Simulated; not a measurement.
## Band gap of CsGeCl3 (R3m) from density functionals to GW

Wanted: a ladder of band gaps for CsGeCl3 (R3m), from density functionals to G0W0.

Program: an electronic-structure code. Level of theory: density functionals, hybrids and G0W0, plane waves, PAW. Results are calculated unless marked as measured.

## 1. Set-up

Symmetry: R3m, No. 160, trigonal system. The conventional cell has a = 7.694 Å, b = 7.694 Å, c = 9.535 Å, α = 90.00°, β = 90.00°, γ = 120.00°. Cs has 12 Cl at 3.86 to 3.90 Å nearest. Nearest to Ge lie 3 Cl at 2.37 Å. Nearest to Cl lie 2 Ge at 2.37 to 3.10 Å and 4 Cs at 3.86 to 3.90 Å. Farther neighbours and most contacts between anions are not listed.

The cell and positions are those that the Materials Project relaxed with its own functionals (PBE, PBE+U or r2SCAN), kept fixed. At the settings of the band run the largest force is still 0.31 eV/Å. Spin-orbit coupling is left out unless a step names it. The default PAW set here is soft_2. Its files were made with PBE.

## 2. LDA on the 4×4×4 mesh

This step: DFT, LDA, plane waves, PAW.

File input.yaml:

```yaml
crystal:
  lattice:
    - [3.8468163907, 2.2209604787, 3.1783005336]
    - [-3.8468163907, 2.2209604787, 3.1783005336]
    - [0.0, -4.4419209574, 3.1783005336]
  atoms:
    - { symbol: Cs, position: [0.99840335, 0.99840335, 0.99840335] }
    - { symbol: Ge, position: [0.51553315, 0.51553315, 0.51553315] }
    - { symbol: Cl, position: [0.49671267, 0.49671267, 0.94863817] }
    - { symbol: Cl, position: [0.49671267, 0.94863817, 0.49671267] }
    - { symbol: Cl, position: [0.94863817, 0.49671267, 0.49671267] }
kpoints:
  mp_grid: { grid: [4, 4, 4] }
  band_path:
    path:
      - [0.0, 0.0, 0.0]
      - [0.5, 0.5, 0.5]
      - [0.5077962409, 0.4922037591, 0.5]
      - [0.5, -0.4922037591, 0.4922037591]
      - [0.5, 0.0, 0.0]
      - [0.4961018796, -0.4961018796, 0.0]
      - [0.5038981204, 0.0, 0.4961018796]
      - [0.5, 0.0, 0.5]
    npoints: 1
hamiltonian:
  xc: lda
scf:
  occupations: { method: fixed }
  n_extra_bands: 5
output:
  forces: true
  stress: true
  eigenvalues: true
```

The run is started by

```bash
> dft run input.yaml --threads 3 --pin off --max-ram 64512MiB --backend cuda --events-out ev --progress --plain --runs-dir out --devices 1 --max-vram 24GiB  # rebuilt from the run's record
```

Numbers of over 12 decimals in the logs are rounded to 6 here.

Output:

```text
scf.n_extra_bands = 5 over 22 filled bands (N_el = 44.0): the run solves 27 bands
GPUs: using 1 of 1 available (devices: 1).
Engine: dft, x86_64-unknown-linux-gnu
Pseudopotentials: kind: paw
Pseudopotential: Cs, paw, valence charge 9, recommended cutoff 420 eV (normal), Cs.paw
Pseudopotential: Ge, paw, valence charge 14, recommended cutoff 420 eV (normal), Ge.paw
Pseudopotential: Cl, paw, valence charge 7, recommended cutoff 420 eV (normal), Cl.paw
Functional definition: SPW92
  exchange = slater_x
  correlation = pw_c
device memory: the entry about to start is reckoned to put 1.5 GiB on a device that reports 72.6 GiB free (of which the cap on the GPU budget leaves the run 24.0 GiB)
GPU FFT provider: cuFFT
GPU libraries: cuBLAS 13.8.2, cuFFT 12.4.0, cuSOLVER 12.3.4
Crystal: 5 atoms, lattice volume = 162.925 Å³
Basis set: ecut = 420 eV, 3179 PW (Γ)
Bands: 27, of which v1, the nominal top of the filled ones, is band 22 counted from 1 (21 counted from 0)
Symmetry: 6 space group operations
Space group: R3m (ITA 160), of the structure as read, at distance tolerance 5.5e-5 Å
k-points: 13 of 64 (time reversal used)
Non-local potential: Cs, projectors of the file, l = 0: 3, l = 1: 2, l = 2: 2, l = 3: 2
Non-local potential: Ge, projectors of the file, l = 0: 2, l = 1: 2, l = 2: 3, l = 3: 1
Non-local potential: Cl, projectors of the file, l = 0: 2, l = 1: 2, l = 2: 2
PAW form: soft (Blöchl's): semilocal exchange-correlation on the pseudo side does not see the compensation charge
PAW frozen core: Cs, regenerated for the run's functional, and the local potential with it (the file was generated under x = pbe(κ = 0.804, μ = 0.219515), c = pbe(β = 0.066725))
PAW frozen core: Ge, regenerated for the run's functional, and the local potential with it (the file was generated under x = pbe(κ = 0.804, μ = 0.219515), c = pbe(β = 0.066725))
PAW frozen core: Cl, regenerated for the run's functional, and the local potential with it (the file was generated under x = pbe(κ = 0.804, μ = 0.219515), c = pbe(β = 0.066725))
PAW one-centre angular grid: Cs, 194 points (default); XC on 64 Gauss nodes
PAW one-centre angular grid: Ge, 590 points (default); XC on 64 Gauss nodes
PAW one-centre angular grid: Cl, 110 points (default); XC on 64 Gauss nodes
Initial density: superposition of atomic densities (neutral atoms: chi_scale 0, normalization atom), corrected by the library's trained network
Initial wavefunctions: pseudopotential atomic-orbital guess
GPU buffer pool allocated for 64000 grid points (all kernels)
GPU transforms: local potential and band sums: pruned to the plane-wave sphere, on 40×40×40
Functional: x = slater, c = lda
SCF iter   1: F=—  HF=-12859.389232 eV  |F-HF|=—  |Δ(HF+E_count)|=         —  Δρ=5.25e-3  dr2=5.01e-2  ethr=1.77e-3  ⟨swp⟩=5.1  Hψ=1420  notcnv=0  defer=33
preconditioner: auto → Resta (q_TF=auto, 2.193 Å⁻¹)  ε∞=3.4  [insulator: Δε(μ)=1.931 eV  Ē_g=10.690 eV  n_scr=26 (ndim 8)  ℏωp=16.5 eV  f_vac=0.066  ε∞_Penn≈3.4]
SCF iter   2: F=—  HF=-12859.374388 eV  |F-HF|=—  |Δ(HF+E_count)|=   1.48e-2  Δρ=2.60e-3  dr2=8.51e-3  ethr=1.14e-4  ⟨swp⟩=3.0  Hψ=689  notcnv=0  defer=38
SCF iter   3: F=—  HF=-12859.372126 eV  |F-HF|=—  |Δ(HF+E_count)|=   2.26e-3  Δρ=5.91e-4  dr2=6.49e-4  ethr=1.93e-5  ⟨swp⟩=3.0  Hψ=650  notcnv=0  defer=38
SCF iter   4: F=—  HF=-12859.372015 eV  |F-HF|=—  |Δ(HF+E_count)|=   1.12e-4  Δρ=1.57e-4  dr2=5.72e-5  ethr=1.48e-6  ⟨swp⟩=2.8  Hψ=564  notcnv=0  defer=38
SCF iter   5: F=—  HF=-12859.371998 eV  |F-HF|=—  |Δ(HF+E_count)|=   1.70e-5  Δρ=6.80e-5  dr2=1.15e-5  ethr=1.30e-7  ⟨swp⟩=2.0  Hψ=631  notcnv=0  defer=27
SCF iter   6: F=—  HF=-12859.371998 eV  |F-HF|=—  |Δ(HF+E_count)|=   4.98e-8  Δρ=1.73e-5  dr2=9.82e-7  ethr=2.62e-8  ⟨swp⟩=2.5  Hψ=575  notcnv=0  defer=27
SCF iter   7: F=-12859.371998 eV  HF=-12859.371998 eV  |F-HF|=1.78e-9  |Δ(HF+E_count)|=   5.48e-8  Δρ=2.89e-6  dr2=3.19e-8  ethr=2.27e-10  ⟨swp⟩=10.2  Hψ=2169  notcnv=0
SCF 1 converged in 7 iterations: F = -12859.371998 eV  dr2 = 3.19e-8
[...]
device memory: the entry about to start is reckoned to put 1.7 GiB on a device that reports 72.5 GiB free (of which the cap on the GPU budget leaves the run 24.0 GiB)
NSCF: frozen V_eff on 8 k-points
SCF converged after 7 iterations
Free energy (F): -12859.371998 eV
Harris-Foulkes:  -12859.371998 eV  (|F-HF|=1.78e-9)
Internal energy: -12859.371998 eV  (E = F + TS)
E sigma→0 (E₀):  -12859.371998 eV
Fermi energy:    3.464312 eV
--- Per-component energies (eV) ---
  E_band       = -345.070009
  E_kinetic    = 732.962522
  E_local      = -4214.450702  (includes V_loc(G=0)·N_el)
  E_nonlocal   = 539.631042
  E_hartree    = 1736.912668
  E_xc         = -564.182084
  E_vxc        = -553.839048  (∫ρ·V_xc dr)
  E_paw        = -8713.580708  (= ΣΔE_a)
  E_vpaw       = -323.199653  (= ΣTr[D̂ρ^β])
  E_aug_tail   = 0.000594  (compensation charges beyond the density's cutoff)
  E_ewald      = -2379.415687
  E_core_change = 2.750358  (= ΣΔE_core)
  E_smearing   = -0.000000  (= −TS)
  E_closure    = -0.000000  (closes the sum)
  Σ components = -12859.371998   (vs F -12859.371998, Δ=0.00e0)
--- Forces (eV/Å), atoms counted from 1 ---
  atom   1  Cs    -0.00000000    -0.00000000    -0.01011289
  atom   2  Ge    -0.00000000     0.00000000    -0.07252583
  atom   3  Cl    -0.00000000    -0.02057015     0.02755688
  atom   4  Cl    -0.01781427     0.01028507     0.02755688
  atom   5  Cl     0.01781427     0.01028507     0.02755688
  max |Σ_I F_I| component: 3.19e-5 eV/Å
--- Stress (GPa, compression-positive) ---
       -1.862235      -0.000000      -0.000000
       -0.000000      -1.862235       0.000000
       -0.000000       0.000000      -1.862742
  P = ⅓ Tr σ = -1.8624 GPa (-18.624 kbar)
--- Band table (eV; the first three rows and the last of 13) ---
  k-point 0: bands = [... 18 lower, 0.8642, 0.9692, 0.9692, 1.1569, 6.6761, 7.5517, 7.5517, 8.2676, ... 1 higher]
  k-point 1: bands = [... 18 lower, 0.7781, 0.8493, 0.9248, 1.3951, 7.2289, 7.6810, 7.9569, 8.0422, ... 1 higher]
  k-point 2: bands = [... 18 lower, 0.7224, 0.8339, 0.8542, 1.8862, 6.2702, 7.9903, 8.4822, 8.6309, ... 1 higher]
  k-point 12: bands = [... 18 lower, 1.2387, 1.2387, 1.3042, 3.4643, 5.4319, 5.4319, 5.4486, 8.5215, ... 1 higher]
```

Wall time 2.4 s (1 × NVIDIA H100 80GB HBM3 (shared by 3 runs) with 3 threads of AMD EPYC 7R13 (Zen 3), shared host); peak memory 0.94 GiB; 3 s of CPU time.

Reading the cycles: dr2 is the Hartree energy of the density residual (eV), the measure of convergence; HF is the Harris–Foulkes estimate of the energy, which meets the free energy F at convergence.

Numbers from this step:

| Item | Value |
| --- | --- |
| pressure | -1.862 GPa |
| gap | 1.965 eV |
| valence top at | T |
| conduction bottom at | H_2 |
| least direct gap | 1.967 eV |

Over mesh and listed points the gap is 1.965 eV, from k = (0.500, 0.500, 0.500) to k = (0.508, 0.492, 0.500). The least direct gap found is 1.967 eV, at k = (0.508, 0.492, 0.500). On the 4×4×4 mesh alone the same run gives 1.968 eV, so that mesh misses an edge of LDA: 1.968 − 1.965 = +0.003 eV.

## 3. PBE on the 4×4×4 mesh

Levels along a band path and on the mesh show where this functional puts the band edges.

This step: DFT, PBE, plane waves, PAW.

File input.yaml:

```yaml
crystal:
  lattice:
    - [3.8468163907, 2.2209604787, 3.1783005336]
    - [-3.8468163907, 2.2209604787, 3.1783005336]
    - [0.0, -4.4419209574, 3.1783005336]
  atoms:
    - { symbol: Cs, position: [0.99840335, 0.99840335, 0.99840335] }
    - { symbol: Ge, position: [0.51553315, 0.51553315, 0.51553315] }
    - { symbol: Cl, position: [0.49671267, 0.49671267, 0.94863817] }
    - { symbol: Cl, position: [0.49671267, 0.94863817, 0.49671267] }
    - { symbol: Cl, position: [0.94863817, 0.49671267, 0.49671267] }
kpoints:
  mp_grid: { grid: [4, 4, 4] }
  band_path:
    path:
      - [[0.0, 0.0, 0.0], [0.5, 0.5, 0.5], [0.5077962408517, 0.4922037591483, 0.5]]
      - [[0.4999999999992, -0.4922037591481, 0.4922037591489], [0.4999999999999, 4.130106210979e-13, -2.950515299888e-13], [0.0, 0.0, 0.0], [0.4961018795736, -0.4961018795736, -2.705948503181e-18]]
      - [[0.5038981204254, 1.235427315498e-13, 0.4961018795745], [0.4999999999996, 1.18029770102e-13, 0.5000000000003], [0.0, 0.0, 0.0]]
    npoints: 10
hamiltonian:
  xc: pbe
scf:
  occupations: { method: fermi_dirac, width: 0.02 }
  n_extra_bands: 5
output:
  forces: true
  stress: true
  eigenvalues: true
  write_density: true
  write_potential: true
  elf: true
  volumetric_format: npy
```

Output:

```text
[...]
GPUs: using 1 of 1 available (devices: 1).
[...]
GPU FFT provider: cuFFT
GPU libraries: cuBLAS 13.8.2, cuFFT 12.4.0, cuSOLVER 12.3.4
Crystal: 5 atoms, lattice volume = 162.925 Å³
Basis set: ecut = 420 eV, 3179 PW (Γ), exchange–correlation on 80×80×80 points (8 copies of the dense FFT grid, shifted against one another)
Bands: 27, of which v1, the nominal top of the filled ones, is band 22 counted from 1 (21 counted from 0)
Symmetry: 6 space group operations
[...]
k-points: 13 of 64 (time reversal used)
[...]
GPU buffer pool allocated for 64000 grid points (all kernels)
[...]
SCF iter   1: F=—  HF=-13211.044054 eV  |F-HF|=—  |Δ(HF+E_count)|=         —  Δρ=8.84e-4  dr2=1.65e-3  ethr=1.77e-3  ⟨swp⟩=8.2  Hψ=1722  notcnv=0
[...]
--- Forces (eV/Å), atoms counted from 1 ---
  atom   1  Cs     0.00000000    -0.00000000     0.00629492
  atom   2  Ge     0.00000000     0.00000000    -0.31296543
  atom   3  Cl    -0.00000000    -0.19679642     0.10222910
  atom   4  Cl    -0.17043070     0.09839821     0.10222910
  atom   5  Cl     0.17043070     0.09839821     0.10222910
  max |Σ_I F_I| component: 1.68e-5 eV/Å
--- Stress (GPa, compression-positive) ---
        1.134632      -0.000000      -0.000000
       -0.000000       1.134632       0.000000
        0.000000       0.000000       0.996418
  P = ⅓ Tr σ = 1.0886 GPa (10.886 kbar)
--- Band table (eV; the first three rows and the last of 13) ---
  k-point 0: bands = [... 18 lower, 1.1262, 1.2266, 1.2266, 1.4335, 7.3752, 8.1260, 8.1260, 8.7596, ... 1 higher]
  k-point 1: bands = [... 18 lower, 1.0499, 1.1152, 1.1863, 1.6920, 7.8568, 8.1524, 8.5123, 8.6132, ... 1 higher]
  k-point 2: bands = [... 18 lower, 0.9986, 1.1019, 1.1234, 2.2043, 6.7022, 8.6094, 9.0013, 9.0695, ... 1 higher]
  k-point 12: bands = [... 18 lower, 1.4860, 1.4860, 1.5475, 3.7940, 5.8986, 5.8986, 5.9308, 9.1730, ... 1 higher]
[key lines of the parts left out:]
SCF converged after 6 iterations
Free energy (F): -13211.044432 eV
Fermi energy:    4.838412 eV
```

It took 4.2 s on 1 × NVIDIA H100 80GB HBM3 (shared by 3 runs) with 3 threads; peak memory 1 GiB; 4.1 s of CPU time.

Numbers from this step:

* pressure: 1.089 GPa
* filled bands: 22
* gap: 2.104 eV
* valence top at: T
* conduction bottom at: H_2
* least direct gap: 2.105 eV

Over mesh and path the gap is 2.104 eV, from k = (0.500, 0.500, 0.500) to k = (0.508, 0.492, 0.500), and equal within 1 meV to the least direct gap at k = (0.500, 0.500, 0.500). PBE against LDA: 2.104 − 1.965 = +0.139 eV, with the same mesh, files and cutoff, and both edges at the same k points.

## 4. PBE+SOC on the 4×4×4 mesh

This run has two-component orbitals with spin-orbit coupling.

This step: DFT, PBE with spin-orbit coupling, plane waves, PAW.

input.yaml, the sections that differ from step 3:

```yaml
kpoints:
  mp_grid: { grid: [4, 4, 4] }
  band_path:
    path:
      - [0.0, 0.0, 0.0]
      - [0.5, 0.5, 0.5]
      - [0.5077962409, 0.4922037591, 0.5]
      - [0.5, -0.4922037591, 0.4922037591]
      - [0.5, 0.0, 0.0]
      - [0.4961018796, -0.4961018796, 0.0]
      - [0.5038981204, 0.0, 0.4961018796]
      - [0.5, 0.0, 0.5]
    npoints: 1
scf:
  occupations: { method: fixed }
  n_extra_bands: 10
magnetization:
  noncollinear: true
  spin_orbit: true
# crystal, hamiltonian, output: as in step 3
```

Output:

```text
[...]
GPUs: using 1 of 1 available (devices: 1).
[...]
non-collinear run that drives no moment, with spin-orbit: no starting moment large enough to seed its density (crystal.atoms[].spin), no starting occupations that ask for one, no magnetisation constraint and no magnetic field, so the semilocal B_xc is pinned to zero
[...]
k-point 0: bands = [... 40 lower, 1.2764, 1.2764, 1.4494, 1.4494, 7.3757, 7.3757, 8.1246, 8.1246, ... 6 higher]
  k-point 1: bands = [... 40 lower, 1.1830, 1.2058, 1.6671, 1.7241, 7.8541, 7.8551, 8.1418, 8.1496, ... 6 higher]
  k-point 2: bands = [... 40 lower, 1.1348, 1.1348, 2.2055, 2.2055, 6.6975, 6.6975, 8.6092, 8.6092, ... 6 higher]
  k-point 12: bands = [... 40 lower, 1.5553, 1.5553, 3.7932, 3.7932, 5.8102, 5.8102, 5.9508, 5.9508, ... 6 higher]
[key lines of the parts left out:]
SCF converged after 8 iterations
Magnetization: |M| = 0.0000 μB,  M = (+0.0000, +0.0000, +0.0000) μB
Free energy (F): -13215.422810 eV
Fermi energy:    3.793196 eV
P = ⅓ Tr σ = 1.0853 GPa (10.853 kbar)
```

Elapsed: 3.1 s, on 1 × NVIDIA H100 80GB HBM3 (shared by 3 runs) with 3 threads; peak memory 1.2 GiB.

This step gave:

```yaml
pressure: 1.085 GPa
gap: 2.010 eV
valence_top_at: H_2
conduction_bottom_at: H_2
least_direct_gap: 2.010 eV
```

Over mesh and listed points the gap is 2.010 eV, direct, at k = (0.508, 0.492, 0.500). On the 4×4×4 mesh alone the same run gives 2.017 eV, so that mesh misses an edge of PBE+SOC: 2.017 − 2.010 = +0.007 eV. PBE+SOC against PBE: 2.010 − 2.104 = −0.094 eV. Mesh, set of files and cutoff are the same, but the valence top lies at another k point, so this need not be the shift of one pair of states. The spin-orbit run sees mesh and listed points alone, so its gap is an upper bound: the coupling can move an edge off these points, the more so as this crystal has no centre of inversion, and the change over the zone, its sign included where it is small, is not known.

## 5. r2SCAN on the 4×4×4 mesh

r2SCAN is a meta-GGA: it depends on the kinetic-energy density as well as on the density and its gradient.

This step: DFT, r2SCAN, plane waves, PAW.

input.yaml: that of step 4 with these lines changed.

```diff
@@ -25,9 +25,6 @@
 hamiltonian:
-  xc: pbe
+  xc: r2scan
 scf:
   occupations: { method: fixed }
-  n_extra_bands: 10
-magnetization:
-  noncollinear: true
-  spin_orbit: true
+  n_extra_bands: 5
 output:
```

Output:

```text
[...]
GPUs: using 1 of 1 available (devices: 1).
[...]
GPU FFT provider: cuFFT
GPU libraries: cuBLAS 13.8.2, cuFFT 12.4.0, cuSOLVER 12.3.4
Crystal: 5 atoms, lattice volume = 162.925 Å³
Basis set: ecut = 500 eV, 4103 PW (Γ), exchange–correlation on 160×160×160 points (64 copies of the dense FFT grid, shifted against one another)
[...]
k-point 0: bands = [... 18 lower, 0.7047, 0.8096, 0.8096, 1.0689, 7.6472, 8.2439, 8.2439, 8.9610, ... 1 higher]
  k-point 1: bands = [... 18 lower, 0.6362, 0.6958, 0.7695, 1.3644, 8.0737, 8.3507, 8.6426, 8.7570, ... 1 higher]
  k-point 2: bands = [... 18 lower, 0.5842, 0.6839, 0.7072, 1.9209, 6.8048, 8.8549, 9.1474, 9.2571, ... 1 higher]
  k-point 12: bands = [... 18 lower, 1.0765, 1.0765, 1.1370, 3.5763, 5.9843, 5.9843, 6.0698, 9.5392, ... 1 higher]
[key lines of the parts left out:]
SCF converged after 7 iterations
Free energy (F): -13247.053462 eV
Fermi energy:    3.576340 eV
P = ⅓ Tr σ = 0.0533 GPa (0.533 kbar)
```

Elapsed: 4.9 s, on 1 × NVIDIA H100 80GB HBM3 (shared by 3 runs) with 3 threads; peak memory 1.2 GiB; 5.1 s of CPU time.

Numbers from this step:

```
pressure             : 0.05330 GPa
gap                  : 2.408 eV
valence top at       : T
conduction bottom at : T
least direct gap     : 2.408 eV
```

Over mesh and listed points the gap is 2.408 eV, direct, at k = (0.500, 0.500, 0.500). r2SCAN against PBE: 2.408 − 2.104 = +0.304 eV. The runs also differ in plane-wave cutoff (420 eV and 500 eV), and the conduction bottom lies at another k point, so how much of this comes from the functional alone is not known.

## 6. HSE06 on the 4×4×4 mesh

HSE06 mixes in a quarter of exact exchange at short range.

This step: DFT, HSE06, plane waves, PAW.

input.yaml: that of step 5 with these lines changed.

```diff
@@ -25,3 +25,3 @@
 hamiltonian:
-  xc: r2scan
+  xc: hse06
 scf:
@@ -33,5 +33 @@
   eigenvalues: true
-  write_density: true
-  write_potential: true
-  elf: true
-  volumetric_format: npy
```

Output:

```text
[...]
P = ⅓ Tr σ = 0.4666 GPa (4.666 kbar)
--- Band table (eV; the first three rows and the last of 13) ---
  k-point 0: bands = [... 18 lower, 0.1140, 0.2557, 0.2557, 0.5564, 7.7056, 8.4577, 8.4577, 9.1959, ... 1 higher]
  k-point 1: bands = [... 18 lower, 0.0705, 0.1098, 0.2078, 0.9213, 8.2273, 8.6205, 8.8628, 8.9701, ... 1 higher]
  k-point 2: bands = [... 18 lower, 0.0065, 0.1032, 0.1372, 1.5616, 7.0876, 8.9848, 9.3924, 9.6469, ... 1 higher]
  k-point 12: bands = [... 18 lower, 0.5119, 0.5119, 0.5701, 3.3608, 6.2127, 6.2127, 6.2845, 9.5671, ... 1 higher]
[key lines of the parts left out:]
Free energy (F): -13218.828353 eV
Fermi energy:    3.360802 eV
```

Elapsed: 31 s, on 1 × NVIDIA H100 80GB HBM3 (shared by 3 runs) with 3 threads; peak memory 3.2 GiB.

This step gave:

- gap: 2.852 eV
- valence top at: T
- conduction bottom at: T
- least direct gap: 2.852 eV
- exact-exchange fraction: 0.25

Over mesh and listed points the gap is 2.852 eV, direct, at k = (0.500, 0.500, 0.500). HSE06 against PBE: 2.852 − 2.104 = +0.748 eV. Mesh, set of files and cutoff are the same, but the conduction bottom lies at another k point, so this need not be the shift of one pair of states. The program's warnings for this run: stress exchange threshold loose; stress scf threshold loose.

[end of part 1 of 2]

[Paths, hosts, dates, memory and timing lines, banners, echoed tables and standing remarks are left out of the program output.]

[Logs are printed without paths, hosts, clocks, repeated set-up lines and the standing remarks that a program may print on its own settings, such as how far it seeks lower states.]

[Runs of the session that timed out or met a known fault of the program may be left out.]

[Cells called generated may have been cut or substituted from an entry of the Crystallography Open Database or the Materials Project.]

[Hosts, paths, dates, database ids (printed as entryN), source tags and the programs' standing remarks are cut or masked in the printed files.]

[Where an RPA ε∞ is given, it is that of the G0W0 mesh and is not shown converged in it. Names of k-points follow the symmetry that the program found, which can be lower than the space group named. Band edges on a path are those of the sampled points; other points can move an edge, and change direct to indirect where valleys lie close.]

[Hybrid gaps are those of their k-mesh and are not shown converged in it.]
